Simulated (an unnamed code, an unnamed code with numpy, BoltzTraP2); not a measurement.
## How the level of theory moves the band edges of InP

Which level of theory is worth its cost for the band edges of InP?

Calculated with the unnamed code; DFT LDA, scalar-relativistic, plane waves, PAW; PAW set soft_1, in the first sound run; inputs show where later runs differ.

Report form: the programs' logs are mostly left out.

The database entry behind the starting cell differs from later determinations by our own check (0.1 to 0.3 % short, probably kX units), so it need not match the best structure at ambient conditions.

**1. Starting point**

Symmetry: F-43m, No. 216, cubic system. Conventional cell: a = 5.861 Å, b = 5.861 Å, c = 5.861 Å, α = 90.00°, β = 90.00°, γ = 90.00°. In has 4 P at 2.54 Å nearest. P has 4 In at 2.54 Å nearest. Farther neighbours are not listed.

**2. Run at the given cell**

The cell keeps its given size, so that the results do not carry the functional's error in volume. Symmetry or small forces leave the ions in place.

File input.yaml:

```yaml
crystal:
  lattice:
    - [0.0, 2.9305, 2.9305]
    - [2.9305, 0.0, 2.9305]
    - [2.9305, 2.9305, 0.0]
  atoms:
    - { symbol: In, position: [0.0, 0.0, 0.0] }
    - { symbol: P, position: [0.75, 0.75, 0.75] }
kpoints:
  mp_grid: { grid: [10, 10, 10] }
hamiltonian:
  xc: lda
  pseudopotentials: { kind: paw, paw: { folder: soft_1 }, xc_functional: pbe }
scf:
  occupations: { method: gaussian, width: 0.02 }
output:
  forces: true
  stress: true
  eigenvalues: true
  populations: true
```

The run is started by

```
> dft run input.yaml --threads 4 --pin off --max-ram 9216MiB --backend cpu --events-out ev --progress --plain --runs-dir out
```

It took 1.9 s on 4 threads of Arm Neoverse N1, shared host; peak memory 0.31 GiB.

This step gave:

```
free energy                         : -6183.6009 eV
pressure                            : -1.201 GPa
energy per atom                     : -3091.8005 eV
volume per atom                     : 25.17 Å³/atom
VBM k                               : 0, 0, 0
CBM k                               : 0, 0, 0
gap on the ground-state mesh        : 0.4800 eV
direct gap on the ground-state mesh : 0.4800 eV
```

At this level the gap is 0.48 eV on the k-mesh of the self-consistent run, which can miss the band edges.

**3. Effective masses**

The curvature is taken from levels at small steps around each extremum, in 13 directions and at two step lengths.

input.yaml, the sections that differ from step 2:

```yaml
scf:
  occupations: { method: gaussian, width: 0.01 }
  n_extra_bands: 8
output:
  eigenvalues: true
  eigenstates:
    kpoints:
      - [0.0, 0.0, 0.0]
      - [0.0, 0.003731228, 0.003731228]
      - [0.003731228, 0.0, 0.003731228]
      - [0.003731228, 0.003731228, 0.0]
      - [0.002638377, 0.002638377, 0.005276754]
      - [-0.002638377, 0.002638377, 0.0]
      - [0.002638377, 0.005276754, 0.002638377]
      - [-0.002638377, 0.0, 0.002638377]
      [... 151 more points cut here ...]
checkpoint:
  read: start.run
  write: ck
  compress: false
  write_wavefunctions: false
  write_every: 100000
# crystal, kpoints, hamiltonian: as in step 2
```

Elapsed: 5.3 s, on 4 threads; peak memory 0.31 GiB.

This step gave:

- gap: 0.48 eV
- least direct gap at the extrema: 0.48 eV

Principal masses from central differences at 0.008 and 0.03 1/Å; none where several bands meet, where no mass tensor could be fitted or where the gap at the point is too small for a parabola. Band extrema:

```tsv
band	point	k1	k2	k3	valleys in the zone	degeneracy	E - E_VBM (eV)	direct gap there (eV)	m1 (m_e)	m2 (m_e)	m3 (m_e)	DOS mass of one valley (m_e)	conductivity mass (m_e)	non-parabolicity (1/eV)
conduction	Γ	0	0	0	1	1	0.48	0.48	0.0386	0.0386	0.0386	0.0386	0.0386	2.1
conduction	L	0	0	-0.5	4	1	1.306	2.296	0.132	0.132	2.15	0.335	0.192	-
valence	Γ	0	0	0	1	3	0	0.48	-	-	-	-	-	-
```

The refined gap is 0.480 eV, within a few meV of the value on the ground-state mesh. The valence top is threefold here, which spin–orbit coupling would split.

**4. Self-consistent run, r2SCAN**

The same cell under r2SCAN, with the cutoff that its files recommend.

This step: DFT r2SCAN, scalar-relativistic, plane waves, PAW; PAW set soft_1 (unnamed code).

input.yaml, the sections that differ from step 3:

```yaml
hamiltonian:
  xc: r2scan
  pseudopotentials: { kind: paw, paw: { folder: soft_1 } }
scf:
  occupations: { method: gaussian, width: 0.01 }
output:
  forces: true
  stress: true
  eigenvalues: true
  populations: true
# crystal, kpoints: as in step 3
# checkpoint: removed
```

Elapsed: 4.7 s, on 4 threads; peak memory 0.47 GiB.

This step gave:

```
free energy                         : -6371.7955 eV
pressure                            : 1.710 GPa
energy per atom                     : -3185.8978 eV
gap on the ground-state mesh        : 1.161 eV
direct gap on the ground-state mesh : 1.161 eV
```

At this level the gap is 1.16 eV on the k-mesh of the self-consistent run, which can miss the band edges.

**5. Effective masses, r2SCAN**

input.yaml, the sections that differ from step 4:

```yaml
scf:
  occupations: { method: gaussian, width: 0.01 }
  n_extra_bands: 8
output:
  eigenvalues: true
  eigenstates:
    kpoints:
      - [0.0, 0.0, 0.0]
      - [0.0, 0.003731228, 0.003731228]
      - [0.003731228, 0.0, 0.003731228]
      - [0.003731228, 0.003731228, 0.0]
      - [0.002638377, 0.002638377, 0.005276754]
      - [-0.002638377, 0.002638377, 0.0]
      - [0.002638377, 0.005276754, 0.002638377]
      - [-0.002638377, 0.0, 0.002638377]
      [... 204 more points cut here ...]
checkpoint:
  read: start.run
  write: ck
  compress: false
  write_wavefunctions: false
  write_every: 100000
# crystal, kpoints, hamiltonian: as in step 4
```

It took 14 s on 4 threads; peak memory 0.44 GiB; 55 s of CPU time.

Numbers from this step:

```
gap                             : 1.161 eV
least direct gap at the extrema : 1.161 eV
```

Principal masses from central differences at 0.008 and 0.03 1/Å; none where several bands meet, where no mass tensor could be fitted or where the gap at the point is too small for a parabola. Band extrema:

```tsv
band	point	k1	k2	k3	valleys in the zone	degeneracy	E - E_VBM (eV)	direct gap there (eV)	m1 (m_e)	m2 (m_e)	m3 (m_e)	DOS mass of one valley (m_e)	conductivity mass (m_e)	non-parabolicity (1/eV)
conduction	Γ	0	0	0	1	1	1.161	1.161	0.0812	0.0812	0.0812	0.0812	0.0812	0.97
conduction	L	0	0	-0.5	4	1	1.857	2.866	0.146	0.146	2.06	0.353	0.211	-
conduction	X	0	-0.5	-0.5	3	1	2.005	4.417	0.256	0.256	2.14	0.519	0.362	-
valence	Γ	0	0	0	1	3	0	1.161	-	-	-	-	-	-
```

The gap goes from 0.48 eV at the first level to 1.16 eV.

**6. Self-consistent run, LDA with spin–orbit coupling**

This step: DFT LDA, spin-orbit coupling, plane waves, PAW; PAW set soft_1 (unnamed code).

input.yaml, the sections that differ from step 5:

```yaml
hamiltonian:
  xc: lda
  pseudopotentials: { kind: paw_fr, paw: { folder: soft_1 }, xc_functional: pbe }
scf:
  occupations: { method: gaussian, width: 0.01 }
output:
  forces: true
  stress: true
  eigenvalues: true
  populations: true
magnetization:
  noncollinear: true
  spin_orbit: true
# crystal, kpoints: as in step 5
# checkpoint: removed
```

Run time: 7.5 s. Hardware: 4 threads; peak memory 0.48 GiB.

This step gave:

| Item | Value |
| --- | --- |
| free energy | -6185.4467 eV |
| pressure | -1.277 GPa |
| energy per atom | -3092.7234 eV |
| gap on the ground-state mesh | 0.4504 eV |
| direct gap on the ground-state mesh | 0.4504 eV |

Between step 2 and this run (LDA spin-orbit and smearing width 0.01 eV) the value for the gap on the ground-state mesh moves from 0.480 eV to 0.450 eV.

**7. Curvature at the band edges, LDA with spin–orbit coupling**

input.yaml, the sections that differ from step 6:

```yaml
scf:
  occupations: { method: gaussian, width: 0.01 }
  n_extra_bands: 16
output:
  eigenvalues: true
  eigenstates:
    kpoints:
      - [0.0, 0.0, 0.0]
      - [0.0, 0.003731228, 0.003731228]
      - [0.003731228, 0.0, 0.003731228]
      - [0.003731228, 0.003731228, 0.0]
      - [0.002638377, 0.002638377, 0.005276754]
      - [-0.002638377, 0.002638377, 0.0]
      - [0.002638377, 0.005276754, 0.002638377]
      - [-0.002638377, 0.0, 0.002638377]
      [... 151 more points cut here ...]
checkpoint:
  read: start.run
  write: ck
  compress: false
  write_wavefunctions: false
  write_every: 100000
# crystal, kpoints, hamiltonian, magnetization: as in step 6
```

Wall time 27 s (4 threads); peak memory 0.51 GiB; 1.8 min of CPU time.

This step gave:

```
gap                             : 0.4504 eV
valence splittings              : 0.1065 eV below the top, at the valence-band maximum
split-off energy at Γ           : 0.1065 eV
least direct gap at the extrema : 0.4504 eV
```

Principal masses from central differences at 0.008 and 0.03 1/Å; none where several bands meet, where no mass tensor could be fitted or where the gap at the point is too small for a parabola. Band extrema:

```tsv
band	point	k1	k2	k3	valleys in the zone	degeneracy	E - E_VBM (eV)	direct gap there (eV)	m1 (m_e)	m2 (m_e)	m3 (m_e)	DOS mass of one valley (m_e)	conductivity mass (m_e)	non-parabolicity (1/eV)
conduction	Γ	0	0	0	1	2	0.4504	0.4504	0.0387	0.0387	0.0387	0.0387	0.0387	2.1
conduction	L	0	0	-0.5	4	2	1.275	2.242	0.133	0.133	2.16	0.336	0.193	-
valence	Γ	0	0	0	1	4	0	0.4504	-	-	-	-	-	-
```

The gap goes from 0.48 eV at the first level to 0.45 eV, with spin–orbit coupling as the only change.

**8. The levels side by side**

This step: a comparison of the levels above (unnamed code with numpy post-processing).

Conductivity masses. Electrons: from the curvature at the edge. Holes: thermal values at 300 K, over all valleys and branches. CPU times add up the ground-state, band and mass runs of each level on shared hosts; where the first level's ground state is a relaxation, they do not compare like with like.

```tsv
level	gap (eV)	VBM	CBM	electron conductivity mass (mₑ)	hole conductivity mass (mₑ)	CPU (s)
LDA, PAW	0.480	Γ	Γ	0.0386	0.458	57
r2SCAN, PAW	1.161	Γ	Γ	0.0812	0.48	128
LDA, spin-orbit coupling, PAW	0.450	Γ	Γ	0.0387	0.54	276
```

**9. Results**

| Item | Value |
| --- | --- |
| LDA, PAW | gap 0.48 eV, Γ to Γ, electron conductivity mass 0.0386 mₑ |
| r2SCAN, PAW | gap 1.16 eV, Γ to Γ, electron conductivity mass 0.0812 mₑ |
| LDA, spin-orbit coupling, PAW | gap 0.45 eV, Γ to Γ, electron conductivity mass 0.0387 mₑ |

In words: The electron mass follows the gap, from 0.039 to 0.081 mₑ, so it needs a level that gets the gap right. At the common cell the levels leave pressures from -1.3 to 1.7 GPa; each relaxed on its own would give another gap. Spin–orbit coupling changes the gap by -0.03 eV. The widest gap comes from a level without spin–orbit coupling, which acts on the edges that have heavy-atom p or d character. Every level here is semilocal, and such functionals tend to give gaps that are too small, so their spread is no measure of the error. All levels share one cell, so the differences come from the level of theory, with the cutoffs and files that go with it.

[Launcher and loader lines and one remark on files are left out of these logs.]

[Logs are printed without paths, hosts, clocks, repeated set-up lines and the standing remarks that a program may print on its own settings, such as how far it seeks lower states.]

[Hosts, paths, dates, database ids (printed as entryN), source tags and the programs' standing remarks are cut or masked in the printed files.]
